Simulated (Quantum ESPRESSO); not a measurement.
# CdS (Greenockite): zone-centre phonons, part 3 of 3

Which modes does CdS (Greenockite) have at the zone centre?

Quantum ESPRESSO 7.5; DFT LDA, scalar-relativistic, plane waves, GBRV ultrasoft pseudopotentials.

So far. Step 5 (Linear response at Γ): The acoustic modes at Γ come out as far as 6.9 cm⁻¹ from zero, where they should vanish, a small numerical error; the Born charges miss their sum rule by 0.026 e, which is fair. Step 6 (Modes with the sum rule): The rule moves no optical mode by more than 0.1 cm⁻¹.

The database entry behind the starting cell differs from later determinations by our own check (about 0.35 % long), so it need not match the best structure at ambient conditions.

## Step 7: The LO-TO splitting (1 0 0)

A longitudinal polar mode sets up a macroscopic field that stiffens it; the term hangs on the direction from which q goes to zero.

dynmat.in

```
&input
   fildyn = 'g.dyn'
   asr = 'crystal'
   fileig = 'dynmat.eig'
   q(1) = 1.0
   q(2) = 0.0
   q(3) = 0.0
/
```

On the command line:

```bash
> dynmat.x -in dynmat.in > dynmat.out
```

The log of the run:

```text
[banner, memory and clock lines left out]
Program DYNMAT v.7.5

     Reading Dynamical Matrix from file g.dyn
     ...Force constants read
     ...epsilon and Z* read
     Acoustic Sum Rule: || Z*(ASR) - Z*(orig)|| =    1.859538E-02
     Acoustic Sum Rule: ||dyn(ASR) - dyn(orig)||=    5.251821E-04

     Polarizability (A^3 units)
     multiply by 0.334532 for Clausius-Mossotti correction
        44.851843   -0.000000    0.000000
         0.000000   44.851843   -0.000000
         0.000000    0.000000   45.894236

     IR activities are in (D/A)^2/amu units

# mode   [cm-1]    [THz]      IR
    1     -0.00   -0.0000    0.0000
    2     -0.00   -0.0000    0.0000
    3      0.00    0.0000    0.0000
    4     40.08    1.2015    0.0000
    5     40.08    1.2015    0.0000
    6    137.46    4.1210    0.0000
    7    244.07    7.3170    8.8764
    8    251.31    7.5342    8.0393
    9    264.90    7.9416    0.0000
   10    264.90    7.9416    0.0000
   11    298.64    8.9530    8.0393
   12    310.50    9.3086    0.0000

[end of the log left out, with the tail of the file of modes that dynmat.x writes under the same name]
```

Elapsed: 0.45 s, on 1 thread of Arm Neoverse V1, shared host.

Numbers from this step:

```
highest mode moved by the LO-TO term : 298.6 cm⁻¹
```

Zone-centre frequencies as printed; negative means imaginary. Modes:

```
mode  frequency (cm⁻¹)
   1                 0
   2                 0
   3                 0
   4             40.08
   5             40.08
   6             137.5
   7             244.1
   8             251.3
   9             264.9
  10             264.9
  11             298.6
  12             310.5
```

The field moves one mode, from 251 to 299 cm⁻¹; the others stay.

## Step 8: Modes along a direction of q (0 0 1)

dynmat.in

```
&input
   fildyn = 'g.dyn'
   asr = 'crystal'
   fileig = 'dynmat.eig'
   q(1) = 0.0
   q(2) = 0.0
   q(3) = 1.0
/
```

On the command line:

```bash
> dynmat.x -in dynmat.in > dynmat.out
```

The log of the run:

```text
[banner, memory and clock lines left out]
Program DYNMAT v.7.5

     Reading Dynamical Matrix from file g.dyn
     ...Force constants read
     ...epsilon and Z* read
     Acoustic Sum Rule: || Z*(ASR) - Z*(orig)|| =    1.859538E-02
     Acoustic Sum Rule: ||dyn(ASR) - dyn(orig)||=    5.251821E-04

     Polarizability (A^3 units)
     multiply by 0.334532 for Clausius-Mossotti correction
        44.851843   -0.000000    0.000000
         0.000000   44.851843   -0.000000
         0.000000    0.000000   45.894236

     IR activities are in (D/A)^2/amu units

# mode   [cm-1]    [THz]      IR
    1     -0.00   -0.0000    0.0000
    2     -0.00   -0.0000    0.0000
    3     -0.00   -0.0000    0.0000
    4     40.08    1.2015    0.0000
    5     40.08    1.2015    0.0000
    6    137.46    4.1210    0.0000
    7    251.31    7.5342    8.0393
    8    251.31    7.5342    8.0393
    9    264.90    7.9416    0.0000
   10    264.90    7.9416    0.0000
   11    296.22    8.8804    8.8764
   12    310.50    9.3086    0.0000

[end of the log left out, with the tail of the file of modes that dynmat.x writes under the same name]
```

The job ended after 0.45 s (1 thread).

This step gave:

* highest mode moved by the LO-TO term: 296.2 cm⁻¹

Zone-centre frequencies as printed; negative means imaginary. Modes:

```
mode  frequency (cm⁻¹)
   1                 0
   2                 0
   3                 0
   4             40.08
   5             40.08
   6             137.5
   7             251.3
   8             251.3
   9             264.9
  10             264.9
  11             296.2
  12             310.5
```

The field moves one mode, from 244 to 296 cm⁻¹; the others stay.

## Step 9: Modes along a direction of q (1 1 1)

dynmat.in

```
&input
   fildyn = 'g.dyn'
   asr = 'crystal'
   fileig = 'dynmat.eig'
   q(1) = 1.0
   q(2) = 1.0
   q(3) = 1.0
/
```

On the command line:

```bash
> dynmat.x -in dynmat.in > dynmat.out
```

The log of the run:

```text
[banners, grids, parts of the stress and lines that vanish by symmetry left out]
[banner, memory and clock lines left out]
Program DYNMAT v.7.5

     Reading Dynamical Matrix from file g.dyn
     ...Force constants read
     ...epsilon and Z* read
     Acoustic Sum Rule: || Z*(ASR) - Z*(orig)|| =    1.859538E-02
     Acoustic Sum Rule: ||dyn(ASR) - dyn(orig)||=    5.251821E-04

     Polarizability (A^3 units)
     multiply by 0.334532 for Clausius-Mossotti correction
        44.851843   -0.000000    0.000000
         0.000000   44.851843   -0.000000
         0.000000    0.000000   45.894236

     IR activities are in (D/A)^2/amu units

# mode   [cm-1]    [THz]      IR
    1     -0.00   -0.0000    0.0000
    2      0.00    0.0000    0.0000
[...]
11    297.89    8.9306    8.2888
   12    310.50    9.3086    0.0000

[end of the log left out, with the tail of the file of modes that dynmat.x writes under the same name]
```

Elapsed: 0.45 s, on 1 thread.

Numbers from this step:

| Property | Result |
| --- | --- |
| highest mode moved by the LO-TO term | 297.9 cm⁻¹ |

Zone-centre frequencies as printed; negative means imaginary. Modes:

```
mode  frequency (cm⁻¹)
   1                 0
   2                 0
   3                 0
   4             40.08
   5             40.08
   6             137.5
   7             246.5
   8             251.3
   9             264.9
  10             264.9
  11             297.9
  12             310.5
```

The field moves 2 modes; the highest of them now lies at 298 cm⁻¹, where the highest that moved away lay at 251.

## Step 10: What came out

```yaml
volume_per_atom: 23.8 Å³
gap_on_the_k_mesh: 0.997 eV
highest_optical_zone_centre_mode_no_lo_to_term: 310.5 cm⁻¹
lowest_optical_zone_centre_mode: 40.1 cm⁻¹
highest_mode_moved_by_the_lo_to_term_probably_not_converged_in_the_k_mesh: 298.6 cm⁻¹
mean_high_frequency_dielectric_constant_probably_not_converged_in_the_k_mesh: 6.97
largest_born_charge_in_size_third_of_the_trace_probably_not_converged_in_the_k_mesh: 2.13 e
mean_static_dielectric_constant_probably_not_converged_in_the_k_mesh: 9.98
imaginary_optical_modes_at_the_zone_centre_no_q_mesh_in_this_session: none
```

What this shows: At the LDA level the optical modes of CdS (Greenockite) at the zone centre (no LO-TO term) run from 40 to 310 cm⁻¹. Along the directions run, the highest mode that the macroscopic field moves lies at 299 cm⁻¹. Lattice motion raises the mean dielectric constant from 6.968 to 9.982. ε∞, the Born charges and what follows from them are probably not converged in the k mesh. Of the 9 optical modes, 4 are Raman active alone, 2 are silent and 3 are both infrared and Raman active. These are harmonic frequencies at zero temperature: anharmonic shifts and linewidths and thermal expansion are left out.

[Host names and launcher messages were left out of these logs when they were recorded.]

[Logs are printed without paths, hosts, clocks, repeated set-up lines and the standing remarks that a program may print on its own settings, such as how far it seeks lower states.]

[Hosts, paths, dates, database ids (printed as entryN), source tags and the programs' standing remarks are cut or masked in the printed files.]
